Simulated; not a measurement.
# The vacancy V_Cl (site 2) in AlCl3 (C2/m) at charge 0

How does the lattice of AlCl3 (C2/m) respond to V_Cl (site 2) at charge 0, and which states lie at the filling edge? The model is a cell of 64 host atoms with 1 Cl taken out.

Method: plane-wave PAW DFT, LDA; relaxation and single points of a defect supercell.

## 1. The starting structure

The cell holds 63 atoms: 16 Al and 47 Cl. Its edges and angles: a = 11.684 Å, b = 11.684 Å, c = 11.979 Å, α = 99.1°, β = 99.1°, γ = 120.0°. It derives from AlCl3 (space group C2/m). Nearest the centre at fractional (0.535, 0.713, 0.384): Al57 at 2.30 Å, Al25 at 2.30 Å, Cl32 at 3.13 Å, Cl3 at 3.26 Å, Cl19 at 3.27 Å, Cl39 at 3.27 Å, Cl23 at 3.27 Å, Cl60 at 3.35 Å.

Coordinates:

```xyz
63
Lattice="5.8451 -10.1164 -0.0046 5.8451 10.1164 -0.0046 -3.7713 0.0000 11.3699" Properties=species:S:1:pos:R:3 pbc="T T T"
Al    2.9225   -3.3729   -0.0023
Al    2.9225    3.3729   -0.0023
Cl    3.1187    0.0000    4.3553
Cl    0.8407    0.0000    1.3250
Cl    3.9599    1.7935    1.3109
Cl   -0.0005    1.7935    4.3694
Cl   -0.0005   -1.7935    4.3694
Cl    3.9599   -1.7935    1.3109
Al    1.0369   -3.3729    5.6826
Al    1.0369    3.3729    5.6826
Cl    1.2331    0.0000   10.0403
Cl   -1.0449    0.0000    7.0099
Cl    2.0742    1.7935    6.9959
Cl   -1.8861    1.7935   10.0543
Cl   -1.8861   -1.7935   10.0543
Cl    2.0742   -1.7935    6.9959
Al    5.8451    1.6853   -0.0046
Al    5.8451    8.4311   -0.0046
Cl    6.0413    5.0582    4.3530
Cl    3.7632    5.0582    1.3227
Cl    6.8824    6.8517    1.3086
Cl    2.9221    6.8517    4.3670
Cl    2.9221    3.2647    4.3670
Cl    6.8824    3.2647    1.3086
Al    3.9594    1.6853    5.6803
Al    3.9594    8.4311    5.6803
Cl    4.1556    5.0582   10.0379
Cl    1.8776    5.0582    7.0076
Cl    4.9968    6.8517    6.9936
Cl    1.0364    6.8517   10.0520
Cl    1.0364    3.2647   10.0520
Cl    4.9968    3.2647    6.9936
Al    5.8451   -8.4311   -0.0046
Al    5.8451   -1.6853   -0.0046
Cl    6.0413   -5.0582    4.3530
Cl    3.7632   -5.0582    1.3227
Cl    6.8824   -3.2647    1.3086
Cl    2.9221   -3.2647    4.3670
Cl    2.9221   -6.8517    4.3670
Cl    6.8824   -6.8517    1.3086
Al    3.9594   -8.4311    5.6803
Al    3.9594   -1.6853    5.6803
Cl    4.1556   -5.0582   10.0379
Cl    1.8776   -5.0582    7.0076
Cl    4.9968   -3.2647    6.9936
Cl    1.0364   -3.2647   10.0520
Cl    1.0364   -6.8517   10.0520
Cl    4.9968   -6.8517    6.9936
Al    8.7676   -3.3729   -0.0070
Al    8.7676    3.3729   -0.0070
Cl    8.9638    0.0000    4.3507
Cl    6.6858    0.0000    1.3203
Cl    9.8050    1.7935    1.3063
Cl    5.8446   -1.7935    4.3647
Cl    9.8050   -1.7935    1.3063
Al    6.8820   -3.3729    5.6780
Al    6.8820    3.3729    5.6780
Cl    7.0782    0.0000   10.0356
Cl    4.8001    0.0000    7.0053
Cl    7.9193    1.7935    6.9912
Cl    3.9590    1.7935   10.0497
Cl    3.9590   -1.7935   10.0497
Cl    7.9193   -1.7935    6.9912
```

The host's dielectric constants go in as inputs: (3.40, 3.40, 3.03) for the electrons alone, (6.45, 6.46, 3.66) with the ions, computed on the host (DFPT, PBEsol, on the LDA cell), and a cell off the functional's own equilibrium shifts the ionic part.

The cell's shortest repeat is 11.7 Å.

The run is spin-polarised, with the moment locked to 1 μB.

## 2. Relaxing the atoms, LDA

Each atom starts 0.08 Å or so off its site in a random direction. Forces are taken at the zone centre alone. The electron count is odd, so at least one spin is unpaired; this run locks the moment at 1 μB.

Contents of q0_M1.relax_smeared/input.yaml:

```yaml
crystal:
  lattice:
    - [2.92254081, -5.05822434, -0.00231931]
    - [2.92254081, 5.05822434, -0.00231931]
    - [-1.88564401, 0.0, 5.68493488]
  atoms:
    - { symbol: Al, position: [0.83340909, 0.16659091, 0.0] }
    - { symbol: Al, position: [0.16659091, 0.83340909, 0.0] }
    - { symbol: Cl, position: [0.78092304, 0.78092304, 0.7667538] }
    - { symbol: Cl, position: [0.21907696, 0.21907696, 0.2332462] }
    - { symbol: Cl, position: [0.57478119, 0.92934732, 0.23121234] }
    - { symbol: Cl, position: [0.07065268, 0.42521881, 0.76878766] }
    - { symbol: Cl, position: [0.42521881, 0.07065268, 0.76878766] }
    - { symbol: Cl, position: [0.92934732, 0.57478119, 0.23121234] }
  supercell: [2, 2, 2]
  defects: [{ vacancy: 53 }]
basis:
  ecutwfc: 420
  xc_grid: 2
hamiltonian:
  xc: lda
kpoints:
  mp_grid: { grid: [1, 1, 1] }
magnetization:
  spin_polarized: true
  initial_magnetization: 1
  spin_locking: { lock_magnetization: hard }
scf:
  occupations: { method: fermi_dirac, width: 0.01 }
  max_iter: 100
output:
  forces: true
  charged_corrections: { epsilon: [3.4, 3.4, 3.03], static_epsilon: [6.45, 6.46, 3.66] }
relax:
  f_tol: 0.01
  max_steps: 80
  random_displacement: { amplitude: 0.08, seed: 7 }
checkpoint:
  write: "../q0_M1.relax_smeared.run"
  compress: false
  write_wavefunctions: true
  write_every: 100000
```

Started as:

```bash
> dft run input.yaml --threads 4 --pin off --max-ram 7536MiB --backend cpu --events-out ev --progress --plain --runs-dir out
```

Numbers of over 12 decimals in the logs are rounded to 6 here.

The program printed:

```text
[... repeated set-up lines and file paths are left out, and long positions are rounded to six places ...]
Engine: dft, x86_64-unknown-linux-gnu
Pseudopotentials: kind: paw
Pseudopotential: Al, paw, valence charge 3, recommended cutoff 420 eV (normal), Al.paw
Pseudopotential: Cl, paw, valence charge 7, recommended cutoff 420 eV (normal), Cl.paw
Functional definition: SPW92
  exchange = slater_x
  correlation = pw_c
Crystal: 63 atoms, lattice volume = 1344.280 Å³
Basis set: ecut = 420 eV, 26281 PW (Γ), exchange–correlation on 160×160×162 points (8 copies of the dense FFT grid, shifted against one another)
Bands: 252, of which v1, the nominal top of the filled ones, is band 189 counted from 1 (188 counted from 0)
Symmetry: 1 space group operations
k-points: 1
Non-local potential: Al, projectors of the file, l = 0: 2, l = 1: 2, l = 2: 1
Non-local potential: Cl, projectors of the file, l = 0: 2, l = 1: 2, l = 2: 2
PAW form: soft (Blöchl's): semilocal exchange-correlation on the pseudo side does not see the compensation charge
PAW frozen core: Al, regenerated for the run's functional, and the local potential with it (the file was generated under x = pbe(κ = 0.804, μ = 0.219515), c = pbe(β = 0.066725))
PAW frozen core: Cl, regenerated for the run's functional, and the local potential with it (the file was generated under x = pbe(κ = 0.804, μ = 0.219515), c = pbe(β = 0.066725))
PAW one-centre angular grid: Al, 110 points (default); XC on 64 Gauss nodes
PAW one-centre angular grid: Cl, 110 points (default); XC on 64 Gauss nodes
Starting moments: Σ|m| = 1 μB on 63 of 63 sites
Initial wavefunctions: pseudopotential atomic-orbital guess
Functional: x = slater, c = lda
SCF iter   1: F=—  HF=-57377.205069 eV  |F-HF|=—  |Δ(HF+E_count)|=         —  Δρ=1.64e-2 (↑1.61e-2 ↓1.64e-2)  dr2=2.06e1  dr2_m=6.67e-2  M=1.000 μB ∫|m|=1.016 μB  β_m=0.30  ethr=3.10e-3  ⟨swp⟩=7.0  Hψ=2316  notcnv=0  defer=86
preconditioner: auto → Resta (q_TF=auto, 2.207 Å⁻¹)  ε∞=3.4  [insulator: Δε(μ)=1.436 eV  Ē_g=12.679 eV  σ=0.010 eV  W_gap=1.00  n_scr=238 (ndim 8)  ℏωp=19.7 eV  f_vac=0.015  D(μ)=0.00/eV (n_scr^D=0)  ε∞_Penn≈3.4]
spin=Collinear: Resta preconditioning applied to the charge; magnetization (m = ρ↑ − ρ↓) channel mixes plain (no charge-response kernel on spin).
SCF iter   2: F=—  HF=-57373.050036 eV  |F-HF|=—  |Δ(HF+E_count)|=    4.16e0  Δρ=1.08e-2 (↑1.06e-2 ↓1.08e-2)  dr2=8.08e0  dr2_m=3.51e-2  M=1.000 μB ∫|m|=1.015 μB  β_m=0.55  ethr=3.10e-3  ⟨swp⟩=3.0  Hψ=848  notcnv=0  defer=102
SCF iter   3: F=—  HF=-57370.530064 eV  |F-HF|=—  |Δ(HF+E_count)|=    2.52e0  Δρ=2.16e-3 (↑2.16e-3 ↓2.16e-3)  dr2=1.66e-1  dr2_m=1.24e-3  M=1.000 μB ∫|m|=1.023 μB  β_m=0.77  ethr=2.14e-3  ⟨swp⟩=2.0  Hψ=678  notcnv=0  defer=118
SCF iter   4: F=—  HF=-57370.506860 eV  |F-HF|=—  |Δ(HF+E_count)|=   2.32e-2  Δρ=2.78e-4 (↑2.78e-4 ↓2.78e-4)  dr2=6.94e-3  dr2_m=7.52e-6  M=1.000 μB ∫|m|=1.029 μB  β_m=0.86  ethr=4.40e-5  ⟨swp⟩=3.0  Hψ=850  notcnv=0  defer=118
SCF iter   5: F=—  HF=-57370.506218 eV  |F-HF|=—  |Δ(HF+E_count)|=   6.41e-4  Δρ=7.83e-5 (↑7.64e-5 ↓7.83e-5)  dr2=4.53e-4  dr2_m=1.31e-6  M=1.000 μB ∫|m|=1.027 μB  β_m=0.88  ethr=1.84e-6  ⟨swp⟩=2.0  Hψ=718  notcnv=0  defer=118
SCF iter   6: F=—  HF=-57370.507233 eV  |F-HF|=—  |Δ(HF+E_count)|=   1.02e-3  Δρ=2.57e-5 (↑2.45e-5 ↓2.57e-5)  dr2=6.51e-5  dr2_m=1.36e-7  M=1.000 μB ∫|m|=1.027 μB  β_m=0.92  ethr=1.20e-7  ⟨swp⟩=2.0  Hψ=748  notcnv=0  defer=118
SCF iter   7: F=—  HF=-57370.507243 eV  |F-HF|=—  |Δ(HF+E_count)|=   9.56e-6  Δρ=6.82e-6 (↑6.82e-6 ↓6.80e-6)  dr2=5.85e-6  dr2_m=5.35e-9  M=1.000 μB ∫|m|=1.027 μB  β_m=0.89  ethr=1.73e-8  ⟨swp⟩=2.0  Hψ=669  notcnv=0  defer=118
SCF iter   8: F=-57370.507243 eV  HF=-57370.507243 eV  |F-HF|=2.11e-7  |Δ(HF+E_count)|=   1.24e-7  Δρ=2.37e-6 (↑2.23e-6 ↓2.37e-6)  dr2=5.02e-7  dr2_m=9.86e-10  M=1.000 μB ∫|m|=1.027 μB  ethr=6.63e-10  ⟨swp⟩=3.5  Hψ=1267  notcnv=0
SCF 1 converged in 8 iterations: F = -57370.507243 eV  dr2 = 5.02e-7
  greatest PAW one-centre occupation: 0.903 electrons in one spin orbital (limit 2), on the Cl atom at site 31 (counted from 0), in its partial waves of l = 0
relax step   1: F+E_penalty+E_count = -57370.50724252 eV  Δ(F+E_penalty+E_count) = +0.000e0 eV  max|allowed force component| = 1.566e0 eV/Å  Δτ_max = 0.0000 Å  (8 SCF iters, dr2 threshold 2.50e-6 eV, accepted)
[... the SCF cycles and remarks between the steps are left out from here to the last step ...]
relax step   2: F+E_penalty+E_count = -57371.67540402 eV  Δ(F+E_penalty+E_count) = -1.168e0 eV  max|allowed force component| = 9.247e-1 eV/Å  Δτ_max = 0.1493 Å  (5 SCF iters, dr2 threshold 1.00e-4 eV, accepted)
relax step   3: F+E_penalty+E_count = -57372.21997211 eV  Δ(F+E_penalty+E_count) = -5.446e-1 eV  max|allowed force component| = 4.743e-1 eV/Å  Δτ_max = 0.1583 Å  (6 SCF iters, dr2 threshold 5.34e-5 eV, accepted)
relax step   4: F+E_penalty+E_count = -57372.27535706 eV  Δ(F+E_penalty+E_count) = -5.538e-2 eV  max|allowed force component| = 2.705e-1 eV/Å  Δτ_max = 0.1505 Å  (5 SCF iters, dr2 threshold 5.92e-5 eV, accepted)
relax step   5: F+E_penalty+E_count = -57372.29483564 eV  Δ(F+E_penalty+E_count) = -1.948e-2 eV  max|allowed force component| = 3.772e-2 eV/Å  Δτ_max = 0.0476 Å  (5 SCF iters, dr2 threshold 1.92e-5 eV, accepted)
relax step   6: F+E_penalty+E_count = -57372.29542811 eV  Δ(F+E_penalty+E_count) = -5.925e-4 eV  max|allowed force component| = 2.170e-2 eV/Å  Δτ_max = 0.0170 Å  (5 SCF iters, accepted)
SCF iter   1: F=—  HF=-57372.294535 eV  |F-HF|=—  |Δ(HF+E_count)|=         —  Δρ=7.92e-5 (↑7.79e-5 ↓7.92e-5)  dr2=2.10e-4  dr2_m=4.94e-6  M=1.000 μB ∫|m|=1.026 μB  β_m=0.30  ethr=4.47e-7  ⟨swp⟩=5.0  Hψ=1224  notcnv=0  defer=114
SCF iter   2: F=—  HF=-57372.294539 eV  |F-HF|=—  |Δ(HF+E_count)|=   4.19e-6  Δρ=5.58e-5 (↑5.49e-5 ↓5.58e-5)  dr2=9.82e-5  dr2_m=2.57e-6  M=1.000 μB ∫|m|=1.026 μB  β_m=0.62  ethr=5.56e-8  ⟨swp⟩=1.5  Hψ=581  notcnv=0  defer=114
SCF iter   3: F=—  HF=-57372.295516 eV  |F-HF|=—  |Δ(HF+E_count)|=   9.76e-4  Δρ=6.67e-6 (↑6.59e-6 ↓6.67e-6)  dr2=1.98e-6  dr2_m=3.84e-8  M=1.000 μB ∫|m|=1.026 μB  β_m=0.71  ethr=2.61e-8  ⟨swp⟩=2.0  Hψ=660  notcnv=0  defer=114
SCF iter   4: F=—  HF=-57372.295516 eV  |F-HF|=—  |Δ(HF+E_count)|=   2.10e-7  Δρ=1.43e-6 (↑1.43e-6 ↓1.43e-6)  dr2=1.43e-7  dr2_m=8.49e-10  M=1.000 μB ∫|m|=1.026 μB  β_m=0.80  ethr=5.25e-10  ⟨swp⟩=2.5  Hψ=707  notcnv=0  defer=114
SCF iter   5: F=-57372.295516 eV  HF=-57372.295516 eV  |F-HF|=2.45e-9  |Δ(HF+E_count)|=   1.38e-8  Δρ=3.84e-7 (↑3.84e-7 ↓3.78e-7)  dr2=1.45e-8  dr2_m=4.99e-11  M=1.000 μB ∫|m|=1.026 μB  ethr=2.65e-11  ⟨swp⟩=3.5  Hψ=1265  notcnv=0
SCF 7 converged in 5 iterations: F = -57372.295516 eV  dr2 = 1.45e-8
relax step   7: F+E_penalty+E_count = -57372.29551554 eV  Δ(F+E_penalty+E_count) = -8.744e-5 eV  max|allowed force component| = 7.549e-3 eV/Å  Δτ_max = 0.0066 Å  (5 SCF iters, accepted)
NSCF: frozen V_eff on 1 k-points
the band table was solved once a step of the walk had ended and its energy, with any forces and stress, was formed, with the checks that follow a solve (2502 applications of the Hamiltonian). They found nothing against the state; [...]
SCF converged after 5 iterations
Magnetization: 1.0000 μB (189.0000 up, 188.0000 down)
Absolute magnetization: 1.0279 μB (∫|ρ↑−ρ↓|, with the PAW one-centre terms)
Spin contamination: 0.0012 ħ² per cell (⟨S²⟩ above its minimum at these occupations)
Per-site moments (μB) at R_I (Å): [(0.000528486, 0.948408), (0.000181403, 0.948948), (0.017543, 0.947808), [... 60 left out ...]
Free energy (F): -57372.295516 eV
Harris-Foulkes:  -57372.295516 eV  (|F-HF|=2.45e-9)
Internal energy: -57372.295516 eV  (E = F + TS)
E sigma→0 (E₀):  -57372.295516 eV
Fermi energy:    5.622683 (↑ 6.173553, ↓ 4.222613) eV
--- Per-component energies (eV) ---
  E_band       = -993.723261
  E_kinetic    = 8009.065128
  E_local      = -11961.370478  (includes V_loc(G=0)·N_el)
  E_nonlocal   = 1575.943285
  E_hartree    = 3778.950229
  E_xc         = -5626.704738
  E_vxc        = -6203.813136  (∫ρ·V_xc dr)
  E_paw        = -36471.979370  (= ΣΔE_a)
  E_vpaw       = 28.547572  (= ΣTr[D̂ρ^β])
  E_aug_tail   = 0.004629  (compensation charges beyond the density's cutoff)
  E_ewald      = -16686.048778
  E_core_change = 9.844576  (= ΣΔE_core)
  E_smearing   = -0.000000  (= −TS)
  E_closure    = -0.000000  (closes the sum)
  Σ components = -57372.295516   (vs F -57372.295516, Δ=0.00e0)
--- Forces (eV/Å), atoms counted from 1 ---
  atom   1  Al     0.00055985     0.00061280     0.00023321
  atom   2  Al    -0.00046663     0.00010003    -0.00001481
  atom   3  Cl     0.00525737     0.00725836     0.00114527
  [... 15 atoms left out ...]
  atom  19  Cl    -0.00145247    -0.00478683    -0.00170936
  [... 3 atoms left out ...]
  atom  23  Cl     0.00392714    -0.00112974    -0.00143619
  atom  24  Cl    -0.00011973     0.00014132    -0.00097937
  atom  25  Al    -0.00596398    -0.00135517     0.00582041
  [... 6 atoms left out ...]
  atom  32  Cl     0.00083631     0.00000342    -0.00529007
  [... 6 atoms left out ...]
  atom  39  Cl    -0.00754879    -0.00133851     0.00134469
  [... 17 atoms left out ...]
  atom  57  Al     0.00409157     0.00521024     0.00548818
  [... 1 atom left out ...]
  atom  59  Cl     0.00135713     0.00024449    -0.00280382
  atom  60  Cl    -0.00065676    -0.00121804    -0.00273031
  [... 3 atoms left out ...]
  max |Σ_I F_I| component: 5.31e-5 eV/Å
--- Band table (eV) ---
  k-point 0 ↑: bands = ["-12.6012", "-12.4356", "-12.1149", "-12.1002", [... 244 left out ...] "11.3477", "11.3532", "11.3982", "11.4539"]
  k-point 0 ↓: bands = ["-12.5980", "-12.4304", "-12.1122", "-12.0959", [... 244 left out ...] "11.3611", "11.3684", "11.4115", "11.4613"]
--- Relaxed structure (7 steps of the walk, 7 accepted, 0 SCFs on fresh bases) ---
  F+E_penalty+E_count = -57372.29551554 eV   max|allowed force component| = 7.549e-3 eV/Å
  atoms:
    - { symbol: Al, position: [0.417985, 0.083398, 0.000581] }
    - { symbol: Al, position: [0.084152, 0.416633, -0.000436] }
    - { symbol: Cl, position: [0.401825, 0.409465, 0.379682] }
    [... 15 atoms left out ...]
    - { symbol: Cl, position: [0.388867, 0.886094, 0.384257] }
    [... 3 atoms left out ...]
    - { symbol: Cl, position: [0.216006, 0.541032, 0.385520] }
    - { symbol: Cl, position: [0.465220, 0.786554, 0.115869] }
    - { symbol: Al, position: [0.421742, 0.596149, 0.505496] }
    [... 6 atoms left out ...]
    - { symbol: Cl, position: [0.461597, 0.792278, 0.630112] }
    [... 6 atoms left out ...]
    - { symbol: Cl, position: [0.704420, 0.015502, 0.381018] }
    [... 17 atoms left out ...]
    - { symbol: Al, position: [0.577439, 0.907945, 0.505415] }
    [... 1 atom left out ...]
    - { symbol: Cl, position: [0.615180, 0.617133, 0.616225] }
    - { symbol: Cl, position: [0.785408, 0.957022, 0.614940] }
    [... 3 atoms left out ...]
```

Elapsed: 45 s, on 4 threads of Intel Xeon Platinum 8488C (Sapphire Rapids), shared host; peak memory 2.1 GiB; 2.8 min of CPU time.

Step by step:

```csv
step,energy less that of the first step (eV),largest force component (eV/Å)
1,0.0000,1.5659
2,-1.1682,0.9247
3,-1.7127,0.4743
4,-1.7681,0.2705
5,-1.7876,0.0377
6,-1.7882,0.0217
7,-1.7883,0.0075
```

The atoms that moved most (Å, from the sites as typed, ahead of the random displacement, the mean shift of all atoms taken out):

```csv
atom,dx,dy,dz,length
Cl3,0.185,0.087,-0.040,0.208
Cl32,-0.051,0.090,0.167,0.197
Cl39,-0.158,-0.108,-0.036,0.195
Al25,0.077,0.089,0.064,0.134
Al57,-0.113,-0.020,0.064,0.131
Cl59,0.072,0.030,-0.003,0.078
Cl60,-0.061,-0.047,-0.006,0.077
Cl16,0.031,0.036,-0.047,0.067
```

The largest force component ends at 0.0075 eV/Å, within the tolerance of 0.01 eV/Å. The energy fell by 1.79 eV, counted from the randomly displaced start.

Neighbours of the ideal centre at the end:

```csv
atom,distance (Å)
Al25,2.268
Al57,2.272
Cl3,3.061
Cl39,3.085
Cl23,3.239
Cl19,3.241
Cl60,3.309
Cl32,3.318
Cl59,3.321
```

(Part 1 of 2 ends here.)

[Logs are printed without paths, hosts, clocks, repeated set-up lines and the standing remarks that a program may print on its own settings, such as how far it seeks lower states.]

[Hosts, paths, dates, database ids (printed as entryN), source tags and the programs' standing remarks are cut or masked in the printed files.]

[A defect's name tells the site on which it was built; relaxed atoms can leave that site.]

[For some hosts the program warned that the k-mesh of the response run may be too coarse for force constants and the static dielectric constant; such warnings are not shown here.]
